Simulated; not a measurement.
## How many bands does the GW gap of NaTaO3 (Pnma) need?

Wanted: a G0W0 gap for NaTaO3 (Pnma) that is converged in bands and cutoff, or an estimate of the limit.

Method: G0W0 on LDA, plane waves, PAW.

### 1. Starting point

Symmetry: Pnma, No. 62, orthorhombic system. The conventional cell has a = 5.521 Å, b = 7.789 Å, c = 5.477 Å, α = 90.00°, β = 90.00°, γ = 90.00°. Nearest to Na lie 9 O at 2.42 to 2.94 Å. Ta has 6 O at 1.98 Å nearest. O has 2 Ta at 1.98 Å and 3 Na at 2.42 to 2.94 Å nearest. O has 2 Ta at 1.98 Å and 3 Na at 2.43 to 2.74 Å nearest. Farther neighbours and most contacts between anions are not listed.

The cell and positions come from the Crystallography Open Database and are kept as given unless a step says otherwise. Spin-orbit coupling is left out unless a step names it. The default PAW set here is soft_2. Its files were made with PBE.

### 2. 161 empty bands, screening to 45 eV

Now the one-shot GW correction: screening in the RPA, then the self-energy of the levels asked for.

File input.yaml:

```yaml
crystal:
  lattice:
    - [5.5212, 0.0, 0.0]
    - [0.0, 7.789, 0.0]
    - [0.0, 0.0, 5.4768]
  atoms:
    - { symbol: Na, position: [0.518, 0.25, 0.0023] }
    - { symbol: Na, position: [0.482, 0.75, 0.9977] }
    - { symbol: Na, position: [0.982, 0.75, 0.5023] }
    - { symbol: Na, position: [0.018, 0.25, 0.4977] }
    - { symbol: Ta, position: [0.0, 0.0, 0.0] }
    - { symbol: Ta, position: [0.0, 0.5, 0.0] }
    - { symbol: Ta, position: [0.5, 0.0, 0.5] }
    - { symbol: Ta, position: [0.5, 0.5, 0.5] }
    - { symbol: O, position: [0.9899, 0.25, 0.9384] }
    - { symbol: O, position: [0.0101, 0.75, 0.0616] }
    - { symbol: O, position: [0.5101, 0.75, 0.4384] }
    - { symbol: O, position: [0.4899, 0.25, 0.5616] }
    - { symbol: O, position: [0.2845, 0.031, 0.2143] }
    - { symbol: O, position: [0.7155, 0.531, 0.7857] }
    - { symbol: O, position: [0.2155, 0.969, 0.7143] }
    - { symbol: O, position: [0.7845, 0.469, 0.2857] }
    - { symbol: O, position: [0.7155, 0.969, 0.7857] }
    - { symbol: O, position: [0.2845, 0.469, 0.2143] }
    - { symbol: O, position: [0.7845, 0.031, 0.2857] }
    - { symbol: O, position: [0.2155, 0.531, 0.7143] }
kpoints:
  mp_grid: { grid: [2, 2, 2] }
hamiltonian:
  xc: lda
scf:
  occupations: { method: fixed }
gw:
  n_empty_bands: 161
  ecut_chi: 45
  qp_bands: [v4, c4]
  qp_kpoints: band_edges
  screening: { model: contour_deformation }
```

Started as:

```bash
dft run input.yaml --threads 24 --pin off --max-ram 82944MiB --backend cuda --events-out ev --progress --plain --runs-dir out --devices 1 --max-vram 78GiB
```

Numbers of over 12 decimals in the logs are rounded to 6 here.

The log of the run:

```text
GPUs: using 1 of 1 available (devices: 1).
Engine: dft, aarch64-unknown-linux-gnu
Pseudopotentials: kind: paw
Pseudopotential: Na, paw, valence charge 9, recommended cutoff 420 eV (normal), Na.paw
Pseudopotential: Ta, paw, valence charge 13, recommended cutoff 420 eV (normal), Ta.paw
Pseudopotential: O, paw, valence charge 6, recommended cutoff 420 eV (normal), O.paw
Functional definition: SPW92
  exchange = slater_x
  correlation = pw_c
[...]
Crystal: 20 atoms, lattice volume = 235.528 Å³
Basis set: ecut = 420 eV, 4555 PW (Γ)
Bands: 100, of which v1, the nominal top of the filled ones, is band 80 counted from 1 (79 counted from 0)
Symmetry: 8 space group operations
Space group: Pnma (ITA 62), of the structure as read, at distance tolerance 6.2e-5 Å
k-points: 8
Non-local potential: Na, projectors of the file, l = 0: 3, l = 1: 2, l = 2: 1
Non-local potential: Ta, projectors of the file, l = 0: 3, l = 1: 2, l = 2: 2, l = 3: 1
Non-local potential: O, projectors of the file, l = 0: 2, l = 1: 2, l = 2: 1
PAW form: soft (Blöchl's): semilocal exchange-correlation on the pseudo side does not see the compensation charge
PAW frozen core: Na, regenerated for the run's functional, and the local potential with it (the file was generated under x = pbe(κ = 0.804, μ = 0.219515), c = pbe(β = 0.066725))
PAW frozen core: Ta, regenerated for the run's functional, and the local potential with it (the file was generated under x = pbe(κ = 0.804, μ = 0.219515), c = pbe(β = 0.066725))
PAW frozen core: O, regenerated for the run's functional, and the local potential with it (the file was generated under x = pbe(κ = 0.804, μ = 0.219515), c = pbe(β = 0.066725))
PAW one-centre angular grid: Na, 110 points (default); XC on 64 Gauss nodes
PAW one-centre angular grid: Ta, 590 points (default); XC on 64 Gauss nodes
PAW one-centre angular grid: O, 110 points (default); XC on 64 Gauss nodes
Initial density: superposition of atomic densities (neutral atoms: chi_scale 0, normalization atom), corrected by the library's trained network
Initial wavefunctions: pseudopotential atomic-orbital guess
[...]
Functional: x = slater, c = lda
SCF iter   1: F=—  HF=-51284.005589 eV  |F-HF|=—  |Δ(HF+E_count)|=         —  Δρ=1.86e-2  dr2=7.44e-1  ethr=1.77e-3  ⟨swp⟩=4.6  Hψ=2744  notcnv=0  defer=134
preconditioner: auto → Resta (q_TF=auto, 2.558 Å⁻¹)  ε∞=4.1  [insulator: Δε(μ)=2.254 eV  Ē_g=15.074 eV  n_scr=62 (ndim 8)  ℏωp=26.5 eV  f_vac=0.021  ε∞_Penn≈4.1]
SCF iter   2: F=—  HF=-51283.823895 eV  |F-HF|=—  |Δ(HF+E_count)|=   1.82e-1  Δρ=5.86e-3  dr2=4.02e-2  ethr=4.65e-4  ⟨swp⟩=2.0  Hψ=1271  notcnv=0  defer=134
SCF iter   3: F=—  HF=-51283.812680 eV  |F-HF|=—  |Δ(HF+E_count)|=   1.12e-2  Δρ=2.12e-3  dr2=6.76e-3  ethr=2.52e-5  ⟨swp⟩=2.0  Hψ=1097  notcnv=0  defer=138
SCF iter   4: F=—  HF=-51283.810768 eV  |F-HF|=—  |Δ(HF+E_count)|=   1.91e-3  Δρ=5.42e-4  dr2=5.55e-4  ethr=4.22e-6  ⟨swp⟩=2.2  Hψ=1029  notcnv=0  defer=140
SCF iter   5: F=—  HF=-51283.810664 eV  |F-HF|=—  |Δ(HF+E_count)|=   1.04e-4  Δρ=2.17e-4  dr2=9.86e-5  ethr=3.47e-7  ⟨swp⟩=2.2  Hψ=1122  notcnv=0  defer=100
SCF iter   6: F=—  HF=-51283.810649 eV  |F-HF|=—  |Δ(HF+E_count)|=   1.57e-5  Δρ=7.96e-5  dr2=1.50e-5  ethr=6.16e-8  ⟨swp⟩=2.0  Hψ=1074  notcnv=0  defer=100
SCF iter   7: F=—  HF=-51283.810646 eV  |F-HF|=—  |Δ(HF+E_count)|=   2.16e-6  Δρ=1.83e-5  dr2=9.81e-7  ethr=9.40e-9  ⟨swp⟩=2.1  Hψ=1038  notcnv=0  defer=100
SCF iter   8: F=-51283.810646 eV  HF=-51283.810646 eV  |F-HF|=6.48e-9  |Δ(HF+E_count)|=   2.28e-7  Δρ=2.21e-6  dr2=1.58e-8  ethr=6.25e-11  ⟨swp⟩=10.9  Hψ=3271  notcnv=0
SCF 1 converged in 8 iterations: F = -51283.810646 eV  dr2 = 1.58e-8
  greatest PAW one-centre occupation: 1.000 electrons in one spin orbital (limit 2), on the Ta atom at site 7 (counted from 0), in its partial waves of l = 0
[...]
NSCF: frozen V_eff on 8 k-points
[...]
SCF converged after 8 iterations
[...]
0    84     10.2408   -12.9687    -4.4067   -19.0141  0.7929    11.9321    11.8796  root
     1    77      7.0684   -25.6056     5.0544   -20.4601  0.7355     6.9771     6.9773  root
     1    78      7.0684   -25.6056     5.0544   -20.4601  0.7355     6.9771     6.9773  root
     1    79      7.2104   -25.5550     4.9759   -20.5261  0.7375     7.1574     7.1575  root
     1    80      7.2104   -25.5550     4.9759   -20.5261  0.7375     7.1574     7.1575  root
     1    81     11.5365   -14.5195    -4.1587   -20.3236  0.7778    13.2384    13.1819  root
     1    82     11.5365   -14.5195    -4.1587   -20.3236  0.7778    13.2384    13.1819  root
     1    83     11.5655   -14.6885    -4.0971   -20.4261  0.7766    13.2620    13.2060  root
     1    84     11.5655   -14.6885    -4.0971   -20.4261  0.7766    13.2620    13.2060  root
     2    77      7.1071   -25.4153     4.9441   -20.4118  0.7371     7.0475     7.0476  root
     2    78      7.1071   -25.4153     4.9441   -20.4118  0.7371     7.0475     7.0476  root
     2    79      7.4640   -25.9292     5.0575   -20.8319  0.7386     7.4242     7.4242  root
     2    80      7.4640   -25.9292     5.0575   -20.8319  0.7386     7.4242     7.4242  root
     2    81     10.1837   -12.8632    -4.4185   -18.9125  0.7925    11.8669    11.8144  root
     2    82     10.1837   -12.8632    -4.4185   -18.9125  0.7925    11.8669    11.8144  root
     2    83     11.4555   -14.3898    -4.1127   -20.1301  0.7781    13.1378    13.0831  root
     2    84     11.4555   -14.3898    -4.1127   -20.1301  0.7781    13.1378    13.0831  root
     3    77      7.1510   -25.7144     5.0401   -20.6011  0.7364     7.0778     7.0780  root
     3    78      7.1510   -25.7144     5.0401   -20.6011  0.7364     7.0778     7.0780  root
     3    79      7.1749   -25.6198     4.9750   -20.5909  0.7372     7.1209     7.1209  root
     3    80      7.1749   -25.6198     4.9750   -20.5909  0.7372     7.1209     7.1209  root
     3    81     12.1552   -13.5876    -4.5882   -19.8205  0.7747    13.8641    13.7998  root
     3    82     12.1552   -13.5876    -4.5882   -19.8205  0.7747    13.8641    13.7998  root
     3    83     12.1572   -13.5973    -4.5901   -19.8323  0.7747    13.8663    13.8021  root
[...]
7    77      7.1045   -25.4871     4.9717   -20.4530  0.7370     7.0420     7.0421  root
     7    78      7.1045   -25.4871     4.9717   -20.4530  0.7370     7.0420     7.0421  root
     7    79      7.1045   -25.4871     4.9717   -20.4530  0.7370     7.0420     7.0421  root
     7    80      7.1045   -25.4871     4.9717   -20.4530  0.7370     7.0420     7.0421  root
     7    81     11.5375   -14.6029    -4.1507   -20.3941  0.7762    13.2347    13.1779  root
     7    82     11.5375   -14.6029    -4.1507   -20.3941  0.7762    13.2347    13.1779  root
     7    83     11.5375   -14.6029    -4.1507   -20.3941  0.7762    13.2347    13.1779  root
     7    84     11.5375   -14.6029    -4.1507   -20.3941  0.7762    13.2347    13.1779  root
```

It took 3 s on 1 × NVIDIA GB200 (shared by 2 runs) with 24 threads of Arm Neoverse V2, shared host; peak memory 1.3 GiB; 8.4 s of CPU time.

This step gave:

```
bands summed                                 : 241
RPA ε∞ on this mesh (eigenvalues)            : 5.702, 6.227, 6.516
plane waves in the screening matrix          : 155
q-points in the mesh                         : 8
G0W0 gap on the mesh                         : 4.147 eV
k of the valence top                         : 0, 0, 0
k of the conduction bottom                   : 0, 0, 0
starting gap on the mesh                     : 2.554 eV
Z at the valence top                         : 0.7403
Z at the conduction bottom                   : 0.7955
least direct G0W0 gap on the computed points : 4.147 eV
```

The gap on the mesh goes from 2.55 eV to 4.15 eV, a correction of +1.59 eV. Between the two edge states, bare exchange in place of the xc potential would open the gap by 10.74 eV, and correlation takes back 9.15 eV.

### 3. 456 empty bands, screening to 90 eV

Another rung: the empty bands reach about as high as the screening cutoff, so the two stay in balance.

Edit input.yaml of step 2 so:

```diff
@@ -33,4 +33,4 @@
 gw:
-  n_empty_bands: 161
-  ecut_chi: 45
+  n_empty_bands: 456
+  ecut_chi: 90
   qp_bands: [v4, c4]
```

The log of the run:

```text
GPUs: using 1 of 1 available (devices: 1).
[...]
Crystal: 20 atoms, lattice volume = 235.528 Å³
Basis set: ecut = 420 eV, 4555 PW (Γ)
Bands: 100, of which v1, the nominal top of the filled ones, is band 80 counted from 1 (79 counted from 0)
Symmetry: 8 space group operations
[...]
k-points: 8
[...]
SCF iter   1: F=—  HF=-51284.005589 eV  |F-HF|=—  |Δ(HF+E_count)|=         —  Δρ=1.86e-2  dr2=7.44e-1  ethr=1.77e-3  ⟨swp⟩=4.6  Hψ=2744  notcnv=0  defer=134
[...]
SCF iter   8: F=-51283.810646 eV  HF=-51283.810646 eV  |F-HF|=6.48e-9  |Δ(HF+E_count)|=   2.28e-7  Δρ=2.21e-6  dr2=1.58e-8  ethr=6.25e-11  ⟨swp⟩=10.9  Hψ=3271  notcnv=0
SCF 1 converged in 8 iterations: F = -51283.810646 eV  dr2 = 1.58e-8
[...]
NSCF: frozen V_eff on 8 k-points
[...]
SCF converged after 8 iterations
[...]
0    84     10.2408   -12.9687    -4.8020   -19.0141  0.7880    11.5116    11.4843  root
     1    77      7.0684   -25.6056     4.8841   -20.4601  0.7270     6.8055     6.8069  root
     1    78      7.0684   -25.6056     4.8841   -20.4601  0.7270     6.8055     6.8069  root
     1    79      7.2104   -25.5550     4.8058   -20.5261  0.7284     6.9863     6.9873  root
     1    80      7.2104   -25.5550     4.8058   -20.5261  0.7284     6.9863     6.9873  root
     1    81     11.5365   -14.5195    -4.5240   -20.3236  0.7708    12.8482    12.8167  root
     1    82     11.5365   -14.5195    -4.5240   -20.3236  0.7708    12.8482    12.8167  root
     1    83     11.5655   -14.6885    -4.4582   -20.4261  0.7694    12.8764    12.8450  root
[...]
7    81     11.5375   -14.6029    -4.5148   -20.3941  0.7692    12.8460    12.8138  root
     7    82     11.5375   -14.6029    -4.5148   -20.3941  0.7692    12.8460    12.8138  root
     7    83     11.5375   -14.6029    -4.5148   -20.3941  0.7692    12.8460    12.8138  root
     7    84     11.5375   -14.6029    -4.5148   -20.3941  0.7692    12.8460    12.8138  root
```

Elapsed: 5 s, on 1 × NVIDIA GB200 (shared by 2 runs) with 24 threads; peak memory 1.7 GiB; 15 s of CPU time.

Numbers from this step:

```yaml
bands_summed: 536
rpa_eps_infinity_on_this_mesh_eigenvalues: 5.661, 6.187, 6.473
plane_waves_in_the_screening_matrix: 477
q_points_in_the_mesh: 8
g0w0_gap_on_the_mesh: 3.935 eV
k_of_the_valence_top: 0, 0, 0
k_of_the_conduction_bottom: 0, 0, 0
starting_gap_on_the_mesh: 2.554 eV
z_at_the_valence_top: 0.7306
z_at_the_conduction_bottom: 0.7906
least_direct_g0w0_gap_on_the_computed_points: 3.935 eV
```

Against the run with 2×2×2 mesh, 161 empty bands, screening to 45 eV, the gap moves by −0.21 eV.

### 4. 982 empty bands, screening to 150 eV

Edit input.yaml of step 3 so:

```diff
@@ -33,4 +33,4 @@
 gw:
-  n_empty_bands: 456
-  ecut_chi: 90
+  n_empty_bands: 982
+  ecut_chi: 150.0
   qp_bands: [v4, c4]
```

The log of the run:

```text
GPUs: using 1 of 1 available (devices: 1).
[...]
Crystal: 20 atoms, lattice volume = 235.528 Å³
Basis set: ecut = 420 eV, 4555 PW (Γ)
Bands: 100, of which v1, the nominal top of the filled ones, is band 80 counted from 1 (79 counted from 0)
Symmetry: 8 space group operations
[...]
k-points: 8
[...]
1    82     11.5365   -14.5195    -4.7519   -20.3236  0.7671    12.6104    12.5887  root
     1    83     11.5655   -14.6885    -4.6886   -20.4261  0.7656    12.6359    12.6145  root
[...]
7    81     11.5375   -14.6029    -4.7433   -20.3941  0.7655    12.6077    12.5853  root
     7    82     11.5375   -14.6029    -4.7433   -20.3941  0.7655    12.6077    12.5853  root
     7    83     11.5375   -14.6029    -4.7433   -20.3941  0.7655    12.6077    12.5853  root
     7    84     11.5375   -14.6029    -4.7433   -20.3941  0.7655    12.6077    12.5853  root
[key lines of the parts left out:]
SCF converged after 8 iterations
```

Run time: 14 s. Hardware: 1 × NVIDIA GB200 (shared by 2 runs) with 24 threads; peak memory 3 GiB.

Numbers from this step:

```
bands summed                                 : 1062
RPA ε∞ on this mesh (eigenvalues)            : 5.620, 6.143, 6.425
plane waves in the screening matrix          : 999
G0W0 gap on the mesh                         : 3.987 eV
k of the valence top                         : 0, 0, 0
k of the conduction bottom                   : 0, 0, 0
starting gap on the mesh                     : 2.554 eV
least direct G0W0 gap on the computed points : 3.987 eV
```

Against the run with 2×2×2 mesh, 456 empty bands, screening to 90 eV, the gap moves by +0.05 eV.

(Part 1 of 2 ends here.)

[Paths, hosts, dates, memory and timing lines, banners, echoed tables and standing remarks are left out of the program output.]

[Logs are printed without paths, hosts, clocks, repeated set-up lines and the standing remarks that a program may print on its own settings, such as how far it seeks lower states.]

[Runs of the session that timed out or met a known fault of the program may be left out.]

[Cells called generated may have been cut or substituted from an entry of the Crystallography Open Database or the Materials Project.]

[Hosts, paths, dates, database ids (printed as entryN), source tags and the programs' standing remarks are cut or masked in the printed files.]
